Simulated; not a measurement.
# CdCu2GeSe4 (I-42m): a band-gap study from r2SCAN to G0W0 at the band limit, part 3 of 3

Aim: a best estimate of the quasiparticle gap of CdCu2GeSe4 (I-42m), with each correction and its cost laid out.

Density functionals, hybrids, G0W0, plane waves, PAW. Known limits of the many-body steps: not at the basis limit; mesh may overstate the screening; d shell near the gap, gap tends to lie low; no spin-orbit coupling; coarse k mesh.

So far. Step 8 (G0W0, 4×4×4 mesh, 919 empty bands, screening to 170 eV …): Against the run with 4×4×4 mesh, 427 empty bands, screening to 102 eV, PAW set soft_1 files, the gap moves by −0.11 eV.

In doubt: masses and optical values from hybrid runs of this build are listed as unsure (step 9), which bears on the screening that GW takes from such a start; one-shot GW on d or f shells is unsure (steps 6, 7, 8, 9), so the values of those runs are not to be relied on; the program warns that the response may not be converged on this k-mesh (step 5), which bears on dielectric and field responses.

**9. G0W0@HSE06, 4×4×4 mesh, 427 empty bands, screening to 102 eV, PAW set soft_1 files**

The same correction from a different start measures what one shot leaves open. Bands and cutoff differ from the step before, so it is read against an earlier run that matches them.

This step: G0W0 on HSE06, plane waves, PAW; PAW set soft_1.

Contents of input.yaml:

```yaml
crystal:
  lattice:
    - [-2.8741, 2.8741, 5.52665]
    - [2.8741, -2.8741, 5.52665]
    - [2.8741, 2.8741, -5.52665]
  atoms:
    - { symbol: Cd, position: [0.0, 0.0, 0.0] }
    - { symbol: Cu, position: [0.25, 0.75, 0.5] }
    - { symbol: Cu, position: [0.75, 0.25, 0.5] }
    - { symbol: Ge, position: [0.5, 0.5, 0.0] }
    - { symbol: Se, position: [0.4042, 0.4042, 0.541] }
    - { symbol: Se, position: [0.5958, 0.1368, 0.0] }
    - { symbol: Se, position: [0.8632, 0.8632, 0.459] }
    - { symbol: Se, position: [0.1368, 0.5958, 0.0] }
kpoints:
  mp_grid: { grid: [4, 4, 4] }
hamiltonian:
  xc: hse06
  pseudopotentials: { kind: paw, paw: { folder: soft_1 } }
scf:
  occupations: { method: fixed }
gw:
  n_empty_bands: 427
  ecut_chi: 102
  qp_bands: [v2, c2]
  qp_kpoints: band_edges
  screening: { model: contour_deformation }
```

Run with:

```console
> dft run input.yaml --threads 24 --pin off --max-ram 82944MiB --backend cuda --events-out ev --progress --plain --runs-dir out --devices 1 --max-vram 78GiB
```

Numbers of over 12 decimals in the logs are rounded to 6 here.

What it wrote:

```text
GPUs: using 1 of 1 available (devices: 1).
[...]
Crystal: 8 atoms, lattice volume = 182.610 Å³
Basis set: ecut = 420 eV, 3635 PW (Γ)
Bands: 82, of which v1, the nominal top of the filled ones, is band 68 counted from 1 (67 counted from 0)
Symmetry: 8 space group operations
[...]
k-points: 13 of 64 (time reversal used)
[...]
1    68      7.8238   -28.7431     3.6668   -25.3276  0.7425     8.0733     8.0752  root
     1    69     10.2230   -12.1533    -3.2928   -15.6831  0.7767    10.4618    10.4599  root
     1    70     11.4953    -9.7664    -3.7495   -13.6321  0.7802    11.6120    11.6116  root
[...]
9    67      6.9794   -29.8367     4.3347   -25.8167  0.7242     7.2909     7.2941  root
     9    68      7.6075   -29.0848     3.7962   -25.5585  0.7389     7.8754     7.8775  root
     9    69     10.5844   -13.8399    -3.0464   -17.1746  0.7693    10.8757    10.8726  root
     9    70     11.3987    -8.7695    -3.6169   -12.4359  0.7857    11.4483    11.4482  root
```

Wall time 47 s (1 × NVIDIA GB200 (shared by 2 runs) with 24 threads of Arm Neoverse V2, shared host); peak memory 2.9 GiB; 2.4 min of CPU time.

Numbers from this step:

* bands summed: 495
* RPA ε∞ on this mesh (eigenvalues): 8.307, 8.307, 9.326
* plane waves in the screening matrix: 437
* G0W0 gap on the mesh: 0.8949 eV
* k of the valence top: 0, 0, 0
* k of the conduction bottom: 0, 0, 0
* starting gap on the mesh: 0.9650 eV
* least direct G0W0 gap on the computed points: 0.8949 eV

Against the run with 4×4×4 mesh, 427 empty bands, screening to 102 eV, PAW set soft_1 files on r2SCAN, the gap moves by +0.46 eV, while the start moved by +0.72 eV.

**10. The ladder**

Times are wall times on 1 × NVIDIA GB200 (shared by 2 runs) with 24 threads of Arm Neoverse V2, shared host, good to a factor of about two. G0W0 rows are gaps on the mesh, lowered by the amount that the mesh misses the start's edges, a rough step that assumes the same correction there.

```
                        level  gap (eV)  least direct gap (eV)   time
                       r2SCAN      0.25                   0.25  3.4 s
                   r2SCAN+SOC      0.20                   0.20  5.1 s
                        HSE06      0.97                   0.97   12 s
G0W0@r2SCAN (151 empty bands)      0.76                      -  8.3 s
G0W0@r2SCAN (427 empty bands)      0.44                      -   28 s
G0W0@r2SCAN (919 empty bands)      0.33                      -   96 s
 G0W0@HSE06 (427 empty bands)      0.89                      -   47 s
```

**11. Adding up the best estimate**

```
                                                                   term      eV  running total (eV)
                                             G0W0 on the mesh, top rung   0.329               0.329
to the limit, by a line in one over the bands through the two top rungs  −0.111               0.218
                                         spin-orbit change, from r2SCAN  −0.043               0.175
```

Changes that are not added in, each against a run with equal bands and cutoff:

```
     change     eV
start HSE06  +0.46
```

**12. What came out**

```
r2SCAN gap                                        : 0.25 eV, direct
HSE06                                             : 0.97 eV
G0W0, top rung on the mesh                        : 0.33 eV
best estimate, G0W0@r2SCAN with spin-orbit change : 0.17 eV
GW settings of the top rung                       : 4×4×4 mesh, 919 empty bands, screening to 170 eV, PAW set soft_1 files
known limits                                      : one-shot GW, static lattice; one k mesh, untested; mesh may overstate the screening; d shell near the gap, gap tends to lie low; coarse k mesh
```

What this shows: The best estimate for G0W0@r2SCAN is 0.17 eV, direct on the mesh, against 0.20 eV at the start (both with spin-orbit coupling). The pair of rungs below gives a limit −0.03 eV away. Of the changes left open the largest, +0.46 eV, comes from starting at HSE06. Among the functionals r2SCAN comes nearest: +0.03 eV from the estimate without its spin-orbit term (0.22 eV). That ranking leans on the start chosen for G0W0. The RPA ε∞ on the GW mesh averages 88.0 against 11.0 from perturbation theory, which takes a denser mesh of its own: the GW mesh overstates the screening, which tends to leave the correction low. All runs took 4.6 min, 66 % of it in G0W0. Against experiment, by the best estimate: the direct gap of 0.17 eV lies −1.03 eV from the measured 1.2 eV (direct, 300 K, 2013). An exciton line or allowed optical edge lies below the quasiparticle gap by the binding energy; a forbidden edge can push the onset above it. The calculation has static nuclei and no excitons; a measured gap holds zero-point and thermal motion, which mostly lowers it. Since the estimate itself misses experiment by 1.03 eV, nearness to it is no verdict on a functional. The 4×4×4 mesh is coarse for this cell (its supercell is 27 Å along the shortest edge). The RPA ε∞ on it, from the r2SCAN start, is 85.07 and 93.91; such meshes misread the long-range screening, most where the gap is narrow. The RPA ε∞ on this mesh reaches over 25; with a narrow direct gap a coarse mesh can overstate it, and the correction is then too small. A d shell, filled or nearly so, lies near the gap. One-shot GW converges very slowly in bands there, not always from below, and on a semilocal start the gap tends to come out low; starts rich in exact exchange can overshoot instead.

[Paths, hosts, dates, memory and timing lines, banners, echoed tables and standing remarks are left out of the program output.]

[Logs are printed without paths, hosts, clocks, repeated set-up lines and the standing remarks that a program may print on its own settings, such as how far it seeks lower states.]

[Runs of the session that timed out or met a known fault of the program may be left out.]

[Cells called generated may have been cut or substituted from an entry of the Crystallography Open Database or the Materials Project.]

[Hosts, paths, dates, database ids (printed as entryN), source tags and the programs' standing remarks are cut or masked in the printed files.]
